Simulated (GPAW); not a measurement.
## Cost against accuracy in the optics of WS2 (Tungstenite)

How far do the settings move the optical read-outs of WS2 (Tungstenite)? The cell comes from an older database entry, whose edges can differ from later determinations, mostly by under a per cent.

Program: GPAW 26.7.0. Level of theory: DFT, PBE, plane-wave PAW (GPAW data sets), scalar-relativistic, RPA, optical limit. Results are calculated unless marked as measured.

The database entry behind the starting cell differs from later determinations by our own check (an axis about 1.4 % long against later determinations), so it need not match the best structure at ambient conditions.

**1. The starting structure**

Symmetry: P6_3/mmc, No. 194, hexagonal system. Conventional cell: a = 3.180 Å, b = 3.180 Å, c = 12.500 Å, α = 90.00°, β = 90.00°, γ = 120.00°. Nearest to W lie 6 S at 2.41 Å. Nearest to S lie 3 W at 2.41 Å. Farther neighbours and most contacts between anions are not listed.

As a file:

```
W S
1.0
     3.18000    0.00000    0.00000
    -1.59000    2.75396    0.00000
     0.00000    0.00000   12.50000
W S
2 4
Direct
  0.66667 0.33333 0.75000
  0.33333 0.66667 0.25000
  0.66667 0.33333 0.37500
  0.33333 0.66667 0.87500
  0.66667 0.33333 0.12500
  0.33333 0.66667 0.62500
```

**2. Ground state**

The self-consistent density comes first; it also tells whether there is a gap, which decides the occupations and the need for a Drude term.

This step: DFT, PBE, plane-wave PAW (GPAW data sets), scalar-relativistic, ground state (GPAW 26.7.0).

The input, gs.py:

```python
from ase import Atoms
from ase.dft.bandgap import bandgap
from gpaw import GPAW, PW, FermiDirac

atoms = Atoms(['W', 'W', 'S', 'S', 'S', 'S'],
              cell=[[3.180000000000, 0.000000000000, 0.000000000000],
                    [-1.590000000000, 2.753960784000, 0.000000000000],
                    [0.000000000000, 0.000000000000, 12.500000000000]],
              scaled_positions=[[0.666666666700, 0.333333333300, 0.750000000000],
                                [0.333333333300, 0.666666666700, 0.250000000000],
                                [0.666666666700, 0.333333333300, 0.375000000000],
                                [0.333333333300, 0.666666666700, 0.875000000000],
                                [0.666666666700, 0.333333333300, 0.125000000000],
                                [0.333333333300, 0.666666666700, 0.625000000000]],
              pbc=[True, True, True])
atoms.calc = GPAW(mode=PW(500), xc='PBE', kpts={'size': (9, 9, 2), 'gamma': True},
                  occupations=FermiDirac(0.05), maxiter=150, txt='gs.txt')
print('energy (eV)', atoms.get_potential_energy())
print('Fermi level (eV)', atoms.calc.get_fermi_level())
print('valence electrons', atoms.calc.get_number_of_electrons())
print('gap (eV)', bandgap(atoms.calc, output=None)[0])
print('direct gap (eV)', bandgap(atoms.calc, direct=True, output=None)[0])
atoms.calc.write('gs.gpw')
```

The run is started by

```console
$ OMP_NUM_THREADS=1 python gs.py
```

Numbers of over 12 decimals in the logs are rounded to 6 here.

What it wrote:

```text
__  _  _
 | _ |_)|_||  |
 |__||  | ||/\| - 26.7.0

Versions:
  Python: 3.12.14
  ASE:    3.29.0
  Numpy:  2.5.5
  Scipy:  1.18.1
  Libxc:  7.0.0

Input parameters:
  mode=PW(ecut=500.0),
  kpts=MonkhorstPack(size=(9, 9, 2), gamma=True),
  maxiter=150,
  occupations=Occupations(name='fermi-dirac', width=0.05, fixmagmom=False),
  xc=XC(name='PBE')

Diagonalizing LCAO Hamiltonian
Converting LCAO to pw mode

        S

[...]
|         33 |        10.940 |     0.000 |
|        ... |               |           |
|         35 |        13.282 |     0.000 |

Gap: 1.141 eV
Transition (v -> c):
  (s=0, k=0, n=25, [0.00, 0.00, 0.00]) -> (s=0, k=8, n=26, [0.33, -0.11, 0.00])
Direct/indirect transitions are different
Direct gap: 1.737 eV
Transition at: (s=0, k=12, n=25, [0.33, 0.33, 0.00])

--- standard output ---
energy (eV) -44.437740507469
Fermi level (eV) 8.945531
valence electrons 52.0
gap (eV) 1.141439
direct gap (eV) 1.736505
[key lines of the parts left out:]
Converged in 10 steps
Free energy:     -44.437741
dipole moment: (0.000004, 0.000006, 0.000029)  # |e|*Ang
```

Elapsed: 22 s, on 1 thread of AMD EPYC 9R45 (Zen 5), shared host; peak memory 0.22 GiB.

Numbers from this step:

```
energy                 : -44.44 eV
Fermi energy           : 8.946 eV
gap on the k-mesh      : 1.141 eV
direct gap on the mesh : 1.737 eV
electrons              : 52
```

There is a gap, 1.14 eV on this mesh (points off the mesh can give less), so no carriers' term is needed.

**3. Bands for the response**

The response needs many more empty bands than the density does.

This step: DFT, PBE, plane-wave PAW (GPAW data sets), scalar-relativistic, bands at fixed density (GPAW 26.7.0).

The input, nscf.py:

```python
from ase.dft.bandgap import bandgap
from gpaw import GPAW, FermiDirac

calc = GPAW('gs.gpw').fixed_density(kpts={'size': (12, 12, 3), 'gamma': True}, nbands=81, convergence={'bands': 75},
                                    occupations=FermiDirac(0.001), txt='nscf.txt')
print('gap (eV)', bandgap(calc, output=None)[0])
print('direct gap (eV)', bandgap(calc, direct=True, output=None)[0])
print('top band over the Fermi level (eV)', min(calc.get_eigenvalues(kpt=k)[74] for k in range(len(calc.get_ibz_k_points()))) - calc.get_fermi_level())
calc.write('full.gpw', mode='all')
```

The run is started by

```console
$ OMP_NUM_THREADS=1 python nscf.py
```

What it wrote:

```text
Diagonalizing LCAO Hamiltonian
Converting LCAO to pw mode
convergence criteria:
- Maximum integral of absolute [eigenst]ate change: 4e-08 eV^2 / valence electron
maximum number of iterations: 150

SCF iterations
|iter     |      energy | eigst |  dens |
|iter:   1||             | +3.33 |       |
|iter:   2||             | +2.13 |       |
|iter:   3||             | +1.20 |       |
[...]
|iter:  18||             | -7.03 |       |
|iter:  19||             | -7.37 |       |
|iter:  20||             | -7.72c|       |
SCF steps: 20
  __  _  _
 | _ |_)|_||  |
 |__||  | ||/\| - 26.7.0

Versions:
  Python: 3.12.14
  ASE:    3.29.0
  Numpy:  2.5.5
  Scipy:  1.18.1
  Libxc:  7.0.0

Input parameters:
  mode=PW(ecut=500.0),
  convergence={'bands': 75},
  gpts=array([18, 18, 70]),
  kpts=MonkhorstPack(size=(12, 12, 3), gamma=True),
  maxiter=150,
  nbands=81,
  occupations=Occupations(name='fermi-dirac', width=0.001, fixmagmom=False),
  parallel={},
  xc=XC(name='PBE')

--- standard output ---
gap (eV) 1.045039
direct gap (eV) 1.736505
top band over the Fermi level (eV) 23.762729
```

Run time: 2.6 min. Hardware: 1 thread; peak memory 0.39 GiB.

Numbers from this step:

| Item | Value |
| --- | --- |
| gap on the k-mesh | 1.045 eV |

**4. Dielectric function, RPA**

Transitions between filled and empty bands, summed over the zone, give the optical response, so mesh, band count and broadening shape it.

The induced potential is part of this response.

This step: DFT, PBE, plane-wave PAW (GPAW data sets), scalar-relativistic, RPA, optical limit (GPAW 26.7.0).

The input, df.py:

```python
from gpaw.response.df import DielectricFunction

df = DielectricFunction('full.gpw', frequencies={'type': 'nonlinear', 'domega0': 0.03, 'omega2': 8},
                        ecut=50,
                        eta=0.15,
                        nbands=75,
                        txt='df.txt')
for direction in ['x', 'z']:
    df.get_dielectric_function(xc='RPA', direction=direction, filename=f'df_{direction}.csv')
```

The run is started by

```console
$ OMP_NUM_THREADS=1 python df.py
```

What it wrote:

```text
Using integrator: PointIntegrator
NonLinearFrequencyDescriptor(from 0.000 to 101.651 eV, 542 points)
Nonperiodic BCs:  [False False False]
Using integrator: PointIntegrator
NonLinearFrequencyDescriptor(from 0.000 to 101.651 eV, 542 points)
Nonperiodic BCs:  [False False False]

Calculating chi0 body with:
    Ground state adapter containing:
    Number of spins: 1
    Number of kpoints: 432
    Number of irreducible kpoints: 50
    Number of completely occupied states: 26
    Number of partially occupied states: 26

    Linear response parametrization:
    q_c: [0.0, 0.0, 0.0]
[...]
Calculating chi0 optical extensions with:
    Ground state adapter containing:
    Number of spins: 1
    Number of kpoints: 432
    Number of irreducible kpoints: 50
    Number of completely occupied states: 26
    Number of partially occupied states: 26

    Linear response parametrization:
    Number of frequency points: 542
    Planewave cutoff: 50.0
    Number of bands: 75
    Number of planewaves: 81
    Broadening (eta): 0.15
Integrating chi0 head and wings.

Symmetries of q_c:
    Direct symmetries (Uq -> q): 12
    Indirect symmetries (TUq -> q): 0
In total 12 allowed symmetries.

50 groups of equivalent kpoints. 88.425926% reduction.

Integral kind: spectral function wings
```

Wall time 25 s (1 thread); peak memory 0.42 GiB.

Numbers from this step:

```
electronic dielectric constant ε∞, mean over x, y and z (by symmetry where fewer were run) : 9.929
main peak of Im epsilon, first axis                                                        : 3.336 eV
```

Values under the direct gap are tails of Lorentzian lines. The Im ε by photon energy; read off at these points:

| photon energy (eV) | E ∥ x | E ∥ z |
| --- | --- | --- |
| 0.00 | 0 | 0 |
| 0.50 | 0.144 | 0.0225 |
| 1.00 | 0.369 | 0.0516 |
| 1.50 | 1.14 | 0.102 |
| 2.00 | 3.14 | 0.240 |
| 2.50 | 11.3 | 1.31 |
| 3.00 | 15.2 | 2.95 |
| 3.34 | 15.7 | 2.89 |
| 3.50 | 15.1 | 2.56 |
| 4.00 | 11.9 | 2.24 |
| 4.50 | 12.3 | 2.08 |
| 4.65 | 13.2 | 1.90 |
| 5.00 | 11.4 | 2.03 |
| 5.50 | 8.36 | 1.97 |
| 6.00 | 8.87 | 2.15 |
| 6.50 | 7.47 | 2.35 |
| 7.00 | 6.31 | 2.49 |
| 7.50 | 5.64 | 2.89 |
| 8.00 | 3.99 | 3.20 |
| 8.50 | 4.03 | 3.59 |
| 9.00 | 3.45 | 4.53 |
| 9.50 | 3.82 | 5.19 |
| 10.00 | 3.34 | 5.98 |
| 10.50 | 3.08 | 5.09 |
| 11.00 | 3.36 | 5.67 |
| 11.50 | 3.18 | 7.44 |
| 12.00 | 2.84 | 6.26 |
| 12.50 | 2.32 | 4.08 |
| 13.00 | 2.15 | 2.98 |
| 13.50 | 2.02 | 2.31 |

The Im ε (E ∥ x) has its highest peak at 3.34 eV. 

**5. Scissors of 0.4 eV**

A scissors shift moves all empty bands up rigidly, as a cheap stand-in for the quasiparticle correction.

df.py: that of step 4 with these lines changed.

```diff
@@ -6,2 +6,3 @@
                         nbands=75,
+                        eshift=0.4,
                         txt='df.txt')
```

The run is started by

```console
$ OMP_NUM_THREADS=1 python df.py
```

What it wrote:

```text
Using integrator: PointIntegrator
NonLinearFrequencyDescriptor(from 0.000 to 101.651 eV, 542 points)
Nonperiodic BCs:  [False False False]
Using integrator: PointIntegrator
NonLinearFrequencyDescriptor(from 0.000 to 101.651 eV, 542 points)
Nonperiodic BCs:  [False False False]

Calculating chi0 body with:
    Ground state adapter containing:
    Number of spins: 1
    Number of kpoints: 432
    Number of irreducible kpoints: 50
    Number of completely occupied states: 26
    Number of partially occupied states: 26

    Linear response parametrization:
    q_c: [0.0, 0.0, 0.0]
[...]
Calculating chi0 optical extensions with:
    Ground state adapter containing:
    Number of spins: 1
    Number of kpoints: 432
    Number of irreducible kpoints: 50
    Number of completely occupied states: 26
    Number of partially occupied states: 26

    Linear response parametrization:
    Number of frequency points: 542
    Planewave cutoff: 50.0
    Number of bands: 75
    Number of planewaves: 81
    Broadening (eta): 0.15
Integrating chi0 head and wings.

Symmetries of q_c:
    Direct symmetries (Uq -> q): 12
    Indirect symmetries (TUq -> q): 0
In total 12 allowed symmetries.

50 groups of equivalent kpoints. 88.425926% reduction.

Integral kind: spectral function wings
```

The job ended after 25 s (1 thread; peak memory 0.42 GiB).

Read-outs, printed or worked out from the files:

* electronic dielectric constant ε∞, mean over x, y and z (by symmetry where fewer were run): 9.179
* main peak of Im epsilon, first axis: 3.737 eV

The runs together, line E ∥ x. The Im ε, E ∥ x by photon energy; read off at these points:

| photon energy (eV) | base run | scissors of 0.4 eV |
| --- | --- | --- |
| 0.00 | 0 | 0 |
| 0.50 | 0.144 | 0.0964 |
| 1.00 | 0.369 | 0.226 |
| 1.50 | 1.14 | 0.477 |
| 2.00 | 3.14 | 1.71 |
| 2.50 | 11.3 | 3.33 |
| 3.00 | 15.2 | 11.7 |
| 3.34 | 15.7 | 14.9 |
| 3.50 | 15.1 | 15.1 |
| 3.72 | 13.7 | 15.8 |
| 4.00 | 11.9 | 14.4 |
| 4.50 | 12.3 | 12.1 |
| 4.65 | 13.2 | 12.0 |
| 5.00 | 11.4 | 13.1 |
| 5.50 | 8.36 | 10.8 |
| 6.00 | 8.87 | 8.33 |
| 6.50 | 7.47 | 8.66 |
| 7.00 | 6.31 | 7.14 |
| 7.50 | 5.64 | 6.13 |
| 8.00 | 3.99 | 5.28 |
| 8.50 | 4.03 | 4.00 |
| 9.00 | 3.45 | 4.16 |
| 9.50 | 3.82 | 3.52 |
| 10.00 | 3.34 | 3.71 |
| 10.50 | 3.08 | 3.38 |
| 11.00 | 3.36 | 3.12 |
| 11.50 | 3.18 | 3.49 |
| 12.00 | 2.84 | 3.06 |
| 12.50 | 2.32 | 2.66 |
| 13.00 | 2.15 | 2.31 |
| 13.50 | 2.02 | 2.11 |

ε∞ goes from 9.93 to 9.18 and the main peak goes from 3.34 to 3.74 eV, at about the same cost with the bands' step included (this step alone took 25 s, against 25 s).

The Im ε, E ∥ x (base run) has its highest peak at 3.34 eV. 

**6. Scissors of 0.8 eV**

The gap is opened by hand; the transitions move up and the static response falls.

df.py: that of step 5 with these lines changed.

```diff
@@ -6,3 +6,3 @@
                         nbands=75,
-                        eshift=0.4,
+                        eshift=0.8,
                         txt='df.txt')
```

The run is started by

```console
$ OMP_NUM_THREADS=1 python df.py
```

What it wrote:

```text
Using integrator: PointIntegrator
NonLinearFrequencyDescriptor(from 0.000 to 101.651 eV, 542 points)
Nonperiodic BCs:  [False False False]
Using integrator: PointIntegrator
NonLinearFrequencyDescriptor(from 0.000 to 101.651 eV, 542 points)
Nonperiodic BCs:  [False False False]

Calculating chi0 body with:
    Ground state adapter containing:
    Number of spins: 1
    Number of kpoints: 432
    Number of irreducible kpoints: 50
    Number of completely occupied states: 26
    Number of partially occupied states: 26

    Linear response parametrization:
    q_c: [0.0, 0.0, 0.0]
[...]
Calculating chi0 optical extensions with:
    Ground state adapter containing:
    Number of spins: 1
    Number of kpoints: 432
    Number of irreducible kpoints: 50
    Number of completely occupied states: 26
    Number of partially occupied states: 26

    Linear response parametrization:
    Number of frequency points: 542
    Planewave cutoff: 50.0
    Number of bands: 75
    Number of planewaves: 81
    Broadening (eta): 0.15
Integrating chi0 head and wings.

Symmetries of q_c:
    Direct symmetries (Uq -> q): 12
    Indirect symmetries (TUq -> q): 0
In total 12 allowed symmetries.

50 groups of equivalent kpoints. 88.425926% reduction.

Integral kind: spectral function wings
```

The job ended after 25 s (1 thread; peak memory 0.42 GiB).

Numbers from this step:

* electronic dielectric constant ε∞, mean over x, y and z (by symmetry where fewer were run): 8.566
* main peak of Im epsilon, first axis: 4.138 eV

The runs together, line E ∥ x. The Im ε, E ∥ x by photon energy; read off at these points:

| photon energy (eV) | base run | scissors of 0.8 eV |
| --- | --- | --- |
| 0.00 | 0 | 0 |
| 0.50 | 0.144 | 0.0688 |
| 1.00 | 0.369 | 0.154 |
| 1.50 | 1.14 | 0.288 |
| 2.00 | 3.14 | 0.589 |
| 2.50 | 11.3 | 2.65 |
| 3.00 | 15.2 | 4.49 |
| 3.34 | 15.7 | 11.7 |
| 3.50 | 15.1 | 12.1 |
| 4.00 | 11.9 | 15.1 |
| 4.16 | 12.2 | 15.8 |
| 4.50 | 12.3 | 13.9 |
| 4.65 | 13.2 | 13.0 |
| 5.00 | 11.4 | 12.2 |
| 5.50 | 8.36 | 13.0 |
| 6.00 | 8.87 | 10.4 |
| 6.50 | 7.47 | 8.50 |
| 7.00 | 6.31 | 8.35 |
| 7.50 | 5.64 | 6.96 |
| 8.00 | 3.99 | 6.00 |
| 8.50 | 4.03 | 4.82 |
| 9.00 | 3.45 | 3.95 |
| 9.50 | 3.82 | 4.05 |
| 10.00 | 3.34 | 3.74 |
| 10.50 | 3.08 | 3.59 |
| 11.00 | 3.36 | 3.30 |
| 11.50 | 3.18 | 3.20 |
| 12.00 | 2.84 | 3.62 |
| 12.50 | 2.32 | 3.08 |
| 13.00 | 2.15 | 2.52 |
| 13.50 | 2.02 | 2.27 |

ε∞ goes from 9.93 to 8.57 and the main peak goes from 3.34 to 4.14 eV, at about the same cost with the bands' step included (this step alone took 25 s, against 25 s).

The Im ε, E ∥ x (base run) has its highest peak at 3.34 eV. 

**7. Scissors of 1.2 eV**

df.py: that of step 6 with these lines changed.

```diff
@@ -6,3 +6,3 @@
                         nbands=75,
-                        eshift=0.8,
+                        eshift=1.2,
                         txt='df.txt')
```

The run is started by

```console
$ OMP_NUM_THREADS=1 python df.py
```

What it wrote:

```text
Using integrator: PointIntegrator
NonLinearFrequencyDescriptor(from 0.000 to 101.651 eV, 542 points)
Nonperiodic BCs:  [False False False]
Using integrator: PointIntegrator
NonLinearFrequencyDescriptor(from 0.000 to 101.651 eV, 542 points)
Nonperiodic BCs:  [False False False]

Calculating chi0 body with:
    Ground state adapter containing:
    Number of spins: 1
    Number of kpoints: 432
    Number of irreducible kpoints: 50
    Number of completely occupied states: 26
    Number of partially occupied states: 26

    Linear response parametrization:
    q_c: [0.0, 0.0, 0.0]
[...]
Calculating chi0 optical extensions with:
    Ground state adapter containing:
    Number of spins: 1
    Number of kpoints: 432
    Number of irreducible kpoints: 50
    Number of completely occupied states: 26
    Number of partially occupied states: 26

    Linear response parametrization:
    Number of frequency points: 542
    Planewave cutoff: 50.0
    Number of bands: 75
    Number of planewaves: 81
    Broadening (eta): 0.15
Integrating chi0 head and wings.

Symmetries of q_c:
    Direct symmetries (Uq -> q): 12
    Indirect symmetries (TUq -> q): 0
In total 12 allowed symmetries.

50 groups of equivalent kpoints. 88.425926% reduction.

Integral kind: spectral function wings
```

The job ended after 25 s (1 thread; peak memory 0.42 GiB).

This step gave:

```
electronic dielectric constant ε∞, mean over x, y and z (by symmetry where fewer were run) : 8.051
main peak of Im epsilon, first axis                                                        : 4.538 eV
```

The runs together, line E ∥ x. The Im ε, E ∥ x by photon energy; read off at these points:

| photon energy (eV) | base run | scissors of 1.2 eV |
| --- | --- | --- |
| 0.00 | 0 | 0 |
| 0.50 | 0.144 | 0.0513 |
| 1.00 | 0.369 | 0.112 |
| 1.50 | 1.14 | 0.197 |
| 2.00 | 3.14 | 0.343 |
| 2.50 | 11.3 | 0.727 |
| 3.00 | 15.2 | 3.53 |
| 3.34 | 15.7 | 3.68 |
| 3.50 | 15.1 | 6.85 |
| 4.00 | 11.9 | 13.1 |
| 4.50 | 12.3 | 15.8 |
| 4.65 | 13.2 | 15.5 |
| 5.00 | 11.4 | 13.4 |
| 5.50 | 8.36 | 11.8 |
| 6.00 | 8.87 | 12.2 |
| 6.50 | 7.47 | 9.92 |
| 7.00 | 6.31 | 8.54 |
| 7.50 | 5.64 | 8.09 |
| 8.00 | 3.99 | 6.74 |
| 8.50 | 4.03 | 5.96 |
| 9.00 | 3.45 | 4.42 |
| 9.50 | 3.82 | 3.96 |
| 10.00 | 3.34 | 3.76 |
| 10.50 | 3.08 | 3.96 |
| 11.00 | 3.36 | 3.47 |
| 11.50 | 3.18 | 3.19 |
| 12.00 | 2.84 | 3.23 |
| 12.50 | 2.32 | 3.60 |
| 13.00 | 2.15 | 3.14 |
| 13.50 | 2.02 | 2.42 |

ε∞ goes from 9.93 to 8.05 and the main peak goes from 3.34 to 4.54 eV, at about the same cost with the bands' step included (this step alone took 25 s, against 25 s).

The Im ε, E ∥ x (base run) has its highest peak at 3.34 eV. 

(Continued in part 2 of 2.)

[Machine, clock and banner lines and Python warnings are left out of the logs.]

[Logs are printed without paths, hosts, clocks, repeated set-up lines and the standing remarks that a program may print on its own settings, such as how far it seeks lower states.]

[Hosts, paths, dates, database ids (printed as entryN), source tags and the programs' standing remarks are cut or masked in the printed files.]
